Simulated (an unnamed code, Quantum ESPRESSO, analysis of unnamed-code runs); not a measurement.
# Cost and accuracy of the highest mode of the displaced atoms of H_i in LiBr (Fm-3m)

How far must the settings be pushed before the highest mode of the displaced atoms of H_i (+1) in LiBr (Fm-3m) settles, and what does each step cost?

Plane-wave PAW DFT in the unnamed code at the zone centre of each supercell. After a relaxation a few atoms at the defect (those nearest to its light atom or its centre) are displaced, the others held, and the harmonic modes are solved. Times come from shared hosts of several kinds and count the displaced-atom runs alone. These are calculated values, not measurements.

Starting site of the defect: bond centre, by Br. In the base set-up the atom that carries the highest mode (H) ends with Br at 1.70, Br at 1.71, Li at 2.37 and Li at 2.37 Å as nearest neighbours. The structures are local minima reached from one kind of start; other sites or distortions can lie lower, and none is compared here.

## Step 1: Size of the cell

Images of the defect overlap, and the zone centre samples the host's bands coarsely; both fade as cells grow, though unevenly, since the sampling depends on the cell's shape. All at PBE, 420 eV.

| host atoms (repeat) | highest modes (cm⁻¹) | highest lies on | atoms displaced | wall time × threads | note |
| --- | --- | --- | --- | --- | --- |
| 32 (9.5 Å) | 900, 807, 623 | H33, share 0.97 | 5 | 29 s × 4 |  |
| 54 (11.7 Å) | 983, 769, 645 | H55, share 0.98 | 5 | 2.5 min × 4 |  |
| 64 (11.0 Å) | 921, 788, 634 | H65, share 0.97 | 5 | 97 s × 4 |  |
| 90 (11.7 Å) | 956, 777, 650 | H91, share 0.97 | 5 | 3.4 min × 4 |  |
| 128 (15.6 Å) | 928, 774, 646 | H129, share 0.97 | 5 | 11 min × 4 |  |
| 250 (19.5 Å) | 912, 774, 648 | H251, share 0.97 | 5 | 79 min × 4 |  |

Over cells of 32 to 250 atoms the highest mode of the displaced atoms lies between 900 and 983 cm⁻¹, ends at 912 and is still moving by 17 cm⁻¹ between the last two steps. It doesn't move in one direction.

## Step 2: Plane-wave cutoff

The host’s cell is kept, and all else is run anew at each cutoff; differences of energies settle sooner than total energies. 54 host atoms, PBE.

| cutoff (eV) | highest modes (cm⁻¹) | highest lies on | atoms displaced | wall time × threads | note |
| --- | --- | --- | --- | --- | --- |
| 340 | 991, 769, 644 | H55, share 0.98 | 5 | 3.3 min × 4 |  |
| 420 | 983, 769, 645 | H55, share 0.98 | 5 | 2.5 min × 4 |  |
| 520 | 983, 770, 644 | H55, share 0.98 | 5 | 80 s × 4 |  |
| 700 | 983, 770, 644 | H55, share 0.98 | 5 | 2.3 min × 4 |  |

Against the cutoff it is within about 10 cm⁻¹ of the last value from 340 eV on. The lowest cutoff compared, 340 eV, is off by 8 cm⁻¹.

## Step 3: Another program

The same cell of 54 host atoms and the same functional (PBE) in Quantum ESPRESSO 7.5, with its own relaxed host cell, other potentials and other cutoffs, and force constants from separate displaced runs.

| program, potentials | highest modes (cm⁻¹) | highest lies on | atoms displaced | wall time × threads | note |
| --- | --- | --- | --- | --- | --- |
| unnamed code, own PAW | 983, 769, 645 | H55, share 0.98 | 5 | 2.5 min × 4 |  |
| Quantum ESPRESSO, GBRV 1.5 PBE, 45 Ry | 1014, 769, 645 | H55, share 0.98 | 5 | – |  |
| Quantum ESPRESSO, PseudoDojo 0.4.1 SR PBE standard, 74 Ry | 986, 772, 647 | H55, share 0.98 | 5 | – |  |

The other program lies up to 31 cm⁻¹ from the unnamed code; potentials, lattice constants, where each relaxation ended and which atoms were displaced all go into that.

## Step 4: Number of displaced atoms

A local mode needs only the atoms that take part in it. 54 host atoms, PBE.

| asked for | highest modes (cm⁻¹) | highest lies on | atoms displaced | wall time × threads | note |
| --- | --- | --- | --- | --- | --- |
| 1 | 972, 764, 642 | H55, share 1.00 | 1 | 35 s × 4 |  |
| 2 | 974, 764, 643 | H55, share 1.00 | 2 | 65 s × 4 |  |
| 4 | 980, 767, 644 | H55, share 0.98 | 4 | 2.1 min × 4 |  |
| 5 | 983, 769, 645 | H55, share 0.98 | 5 | 2.5 min × 4 |  |
| 8 | 983, 769, 645 | H55, share 0.98 | 8 | 4.1 min × 4 |  |
| 14 | 990, 769, 645 | H55, share 0.96 | 14 | 7 min × 4 |  |

Against the number of displaced atoms the highest mode is within about 10 cm⁻¹ of the last value from 5 atoms on. The lower modes can settle later.

## Step 5: Outcome

| Item | Value |
| --- | --- |
| highest mode of the displaced atoms, largest cell compared (250 atoms, PBE) | 912 cm⁻¹ |
| spread over the cutoffs | 8 cm⁻¹ |
| largest distance of the other program from the unnamed code | 31 cm⁻¹ |

**Reading.** Among the rows shown, the highest mode of the displaced atoms spans, largest first: the cell (size and shape) (83 cm⁻¹), program and potentials (31 cm⁻¹), the number of displaced atoms (18 cm⁻¹) and the cutoff (8 cm⁻¹). Each range rests on a few rows, one of which can set it, so near ranges are not ranked by this. Harmonic modes with the far atoms held. The modes aren't set against the host's spectrum here; a mode inside it is discrete only because the far atoms are held. 3 more set-ups of this series ran and are not shown (cutoff 280, functional lda, functional r2scan): failed, did not pass the tests of state used here, repeated a row, stood alone in its kind, or finished and is held back. With them the ranges can be wider and the order can change.

Wall times in the study that this comes from, which may hold more runs than are used here, on shared hosts:

| program | run | level | formula | atoms | charge | k-mesh | cutoff | hardware | runs | wall time |
| --- | --- | --- | --- | --- | --- | --- | --- | --- | --- | --- |
| unnamed code | relaxation of atoms | PBE | Li27HBr27 | 55 | +1 | 1×1×1 | 420 eV | 4 threads of Arm Neoverse V1 | 2 | 53 to 54 s each |
| unnamed code | SCF | PBE | LiBr | various | 0 | 1×1×1 to 2×2×2 | 420 eV | 4 threads of Arm Neoverse V1 | 4 | 7.8 to 14 s each |
| unnamed code | SCF and bands | PBE | LiBr | 2 | 0 | 9×9×9 | 420 eV | 4 threads of Arm Neoverse V1 | 4 | 0.63 to 0.73 s each |
| unnamed code | SCF, from a saved state | PBE | Li27HBr27 | 55 | +1 | 2×2×2 | 420 eV | 4 threads of Arm Neoverse V1 | 2 | 73 to 74 s each |
| unnamed code | SCF, from a saved state | PBE, spin-polarised | Li27HBr27 | 55 | 0 | 2×2×2 | 420 eV | 4 threads of Arm Neoverse V1 | 2 | 2.1 min each |
| unnamed code | write-host-input (post-processing) | PBE | LiBr | 2 | 0 | – | – | 4 threads of Arm Neoverse V1 | 2 | 0.23 to 0.25 s each |
| unnamed code | place-levels (post-processing) | PBE | Li27HBr27 | 55 | 0 | – | – | 4 threads of Arm Neoverse V1 | 4 | 0.06 to 0.19 s each |
| unnamed code | phonons of some atoms, from a saved state | PBE | Li27HBr27 | 55 | +1 | 1×1×1 | 420 eV | 4 threads of Arm Neoverse V1 | 6 | 35 s to 7 min each |
| unnamed code | SCF | PBE | LiBr | 2 to 250 | 0 | 1×1×1 to 9×9×9 | 420 eV | 4 threads of Arm Neoverse V2 | 4 | 0.26 s to 1.7 min each |
| unnamed code | cell relaxation | PBE | LiBr | 2 | 0 | 9×9×9 | 420 eV | 4 threads of Intel Xeon 6975P-C (Granite Rapids) | 1 | 0.5 s |
| unnamed code | SCF | PBE | LiBr | various | 0 | 1×1×1 to 9×9×9 | 420 eV to 700 eV | 4 threads of Intel Xeon 6975P-C (Granite Rapids) | 14 | 0.2 to 14 s each |
| unnamed code | DFPT phonons | PBEsol | LiBr | 2 | 0 | 8×8×8 | 420 eV | 4 threads of Arm Neoverse V2 | 1 | 5.5 s |
| unnamed code | relaxation of atoms | PBE | Li16HBr16 | 33 | +1 | 1×1×1 | 420 eV | 4 threads of Intel Xeon Platinum 8488C (Sapphire Rapids) | 1 | 11 s |
| unnamed code | SCF | PBE | LiBr | 2 to 90 | 0 | 1×1×1 to 9×9×9 | 420 eV | 4 threads of Intel Xeon Platinum 8488C (Sapphire Rapids) | 4 | 0.23 to 4.8 s each |
| unnamed code | SCF, from a saved state | PBE | Li16HBr16 | 33 | +1 | 1×1×1 | 420 eV | 4 threads of Intel Xeon Platinum 8488C (Sapphire Rapids) | 1 | 1.2 s |
| unnamed code | SCF, from a saved state | PBE, spin-polarised | Li16HBr16 | 33 | 0 | 1×1×1 | 420 eV | 4 threads of Intel Xeon Platinum 8488C (Sapphire Rapids) | 1 | 3.5 s |
| unnamed code | SCF and bands | PBE | LiBr | 2 | 0 | 9×9×9 | 420 eV | 4 threads of Intel Xeon Platinum 8488C (Sapphire Rapids) | 1 | 0.54 s |
| unnamed code | phonons of some atoms, from a saved state | PBE | Li16HBr16 | 33 | +1 | 1×1×1 | 420 eV | 4 threads of Intel Xeon Platinum 8488C (Sapphire Rapids) | 1 | 29 s |
| unnamed code | relaxation of atoms | PBE | Li64HBr64 | 129 | +1 | 1×1×1 | 420 eV | 4 threads of Intel Xeon Platinum 8259CL at 2.50GHz (Skylake/Cascade Lake) | 1 | 3.7 min |
| unnamed code | write-host-input (post-processing) | PBE | LiBr | 2 | 0 | – | – | 4 threads of Intel Xeon Platinum 8259CL at 2.50GHz (Skylake/Cascade Lake) | 1 | 0.4 s |
| unnamed code | SCF | PBE | LiBr | 2 | 0 | 4×4×4 | 420 eV | 4 threads of Intel Xeon Platinum 8259CL at 2.50GHz (Skylake/Cascade Lake) | 1 | 0.35 s |
| unnamed code | SCF, from a saved state | PBE | Li64HBr64 | 129 | +1 | 1×1×1 | 420 eV | 4 threads of Intel Xeon Platinum 8259CL at 2.50GHz (Skylake/Cascade Lake) | 1 | 27 s |
| unnamed code | SCF, from a saved state | PBE, spin-polarised | Li64HBr64 | 129 | 0 | 1×1×1 | 420 eV | 4 threads of Intel Xeon Platinum 8259CL at 2.50GHz (Skylake/Cascade Lake) | 1 | 1.8 min |
| unnamed code | SCF and bands | PBE | LiBr | 2 | 0 | 4×4×4 | 420 eV | 4 threads of Intel Xeon Platinum 8259CL at 2.50GHz (Skylake/Cascade Lake) | 1 | 0.7 s |
| unnamed code | place-levels (post-processing) | PBE | Li64HBr64 | 129 | 0 | – | – | 4 threads of Intel Xeon Platinum 8259CL at 2.50GHz (Skylake/Cascade Lake) | 1 | 0.31 s |
| unnamed code | phonons of some atoms, from a saved state | PBE | Li64HBr64 | 129 | +1 | 1×1×1 | 420 eV | 4 threads of Intel Xeon Platinum 8259CL at 2.50GHz (Skylake/Cascade Lake) | 1 | 11 min |
| unnamed code | SCF | PBE | LiBr | 2 to 54 | 0 | 1×1×1 to 9×9×9 | 340 eV | 4 threads of Arm Neoverse N1 | 2 | 0.4 to 4 s each |
| unnamed code | relaxation of atoms | PBE | Li27HBr27 | 55 | +1 | 1×1×1 | 340 eV | 4 threads of Arm Neoverse N1 | 1 | 65 s |
| unnamed code | write-host-input (post-processing) | PBE | LiBr | 2 | 0 | – | – | 4 threads of Arm Neoverse N1 | 2 | 0.33 to 0.34 s each |
| unnamed code | SCF and bands | PBE | LiBr | 2 | 0 | 3×3×3 to 6×6×6 | 340 eV | 4 threads of Arm Neoverse N1 | 2 | 0.65 to 1.1 s each |
| unnamed code | SCF, from a saved state | PBE | Li27HBr27 | 55 | +1 | 2×2×2 | 340 eV | 4 threads of Arm Neoverse N1 | 1 | 1.8 min |
| unnamed code | SCF, from a saved state | PBE, spin-polarised | Li27HBr27 | 55 | 0 | 2×2×2 | 340 eV | 4 threads of Arm Neoverse N1 | 1 | 3 min |
| unnamed code | place-levels (post-processing) | PBE | Li27HBr27 | 55 | 0 | – | – | 4 threads of Arm Neoverse N1 | 2 | 0.09 to 0.24 s each |
| unnamed code | phonons of some atoms, from a saved state | PBE | Li27HBr27 | 55 | +1 | 1×1×1 | 340 eV | 4 threads of Arm Neoverse N1 | 1 | 3.3 min |
| unnamed code | relaxation of atoms | PBE | Li27HBr27; Li45HBr45; Li32HBr32 | 55 to 91 | +1 | 1×1×1 | 420 eV to 700 eV | 4 threads of Intel Xeon 6975P-C (Granite Rapids) | 4 | 31 to 92 s each |
| unnamed code | SCF and bands | PBE | LiBr | 2 | 0 | 3×3×3 to 9×9×9 | 420 eV to 700 eV | 4 threads of Intel Xeon 6975P-C (Granite Rapids) | 6 | 0.37 to 0.91 s each |
| unnamed code | SCF, from a saved state | PBE | Li27HBr27; Li45HBr45; Li32HBr32 | 55 to 91 | +1 | 1×1×1 to 2×2×2 | 420 eV to 700 eV | 4 threads of Intel Xeon 6975P-C (Granite Rapids) | 4 | 2.9 to 72 s each |
| unnamed code | SCF, from a saved state | PBE, spin-polarised | Li27HBr27; Li45HBr45; Li32HBr32 | 55 to 91 | 0 | 1×1×1 to 2×2×2 | 420 eV to 700 eV | 4 threads of Intel Xeon 6975P-C (Granite Rapids) | 4 | 10 s to 2.4 min each |
| unnamed code | place-levels (post-processing) | PBE | Li27HBr27; Li45HBr45; Li32HBr32 | 55 to 91 | 0 | – | – | 4 threads of Intel Xeon 6975P-C (Granite Rapids) | 6 | 0.04 to 0.14 s each |
| unnamed code | phonons of some atoms, from a saved state | PBE | Li27HBr27; Li45HBr45; Li32HBr32 | 55 to 91 | +1 | 1×1×1 | 420 eV to 700 eV | 4 threads of Intel Xeon 6975P-C (Granite Rapids) | 4 | 80 s to 3.4 min each |
| unnamed code | relaxation of atoms | PBE | Li125HBr125 | 251 | +1 | 1×1×1 | 420 eV | 4 threads of Arm Neoverse V2 | 1 | 26 min |
| unnamed code | write-host-input (post-processing) | PBE | LiBr | 2 | 0 | – | – | 4 threads of Arm Neoverse V2 | 2 | 0.21 to 0.22 s each |
| unnamed code | SCF, from a saved state | PBE | Li125HBr125 | 251 | +1 | 1×1×1 | 420 eV | 4 threads of Arm Neoverse V2 | 1 | 3.1 min |
| unnamed code | SCF, from a saved state | PBE, spin-polarised | Li125HBr125 | 251 | 0 | 1×1×1 | 420 eV | 4 threads of Arm Neoverse V2 | 1 | 15 min |
| unnamed code | SCF and bands | PBE | LiBr | 2 | 0 | 5×5×5 | 420 eV | 4 threads of Arm Neoverse V2 | 1 | 0.52 s |
| unnamed code | place-levels (post-processing) | PBE | Li125HBr125 | 251 | 0 | – | – | 4 threads of Arm Neoverse V2 | 1 | 0.35 s |
| unnamed code | DFPT phonons | PBE | LiBr | 2 | 0 | 7×7×7 | 420 eV | 4 threads of Arm Neoverse V2 | 1 | 4.8 s |
| unnamed code | phonons of some atoms, from a saved state | PBE | Li125HBr125 | 251 | +1 | 1×1×1 | 420 eV | 4 threads of Arm Neoverse V2 | 1 | 79 min |
| unnamed code | write-host-input (post-processing) | PBE | LiBr | 2 | 0 | – | – | 4 threads of Intel Xeon 6975P-C (Granite Rapids) | 4 | 0.16 to 0.2 s each |

Each time is that of one step. Some steps read the files of earlier runs, which need not all be listed here.

[Hosts, paths, dates, database ids (printed as entryN), source tags and the programs' standing remarks are cut or masked in the printed files.]
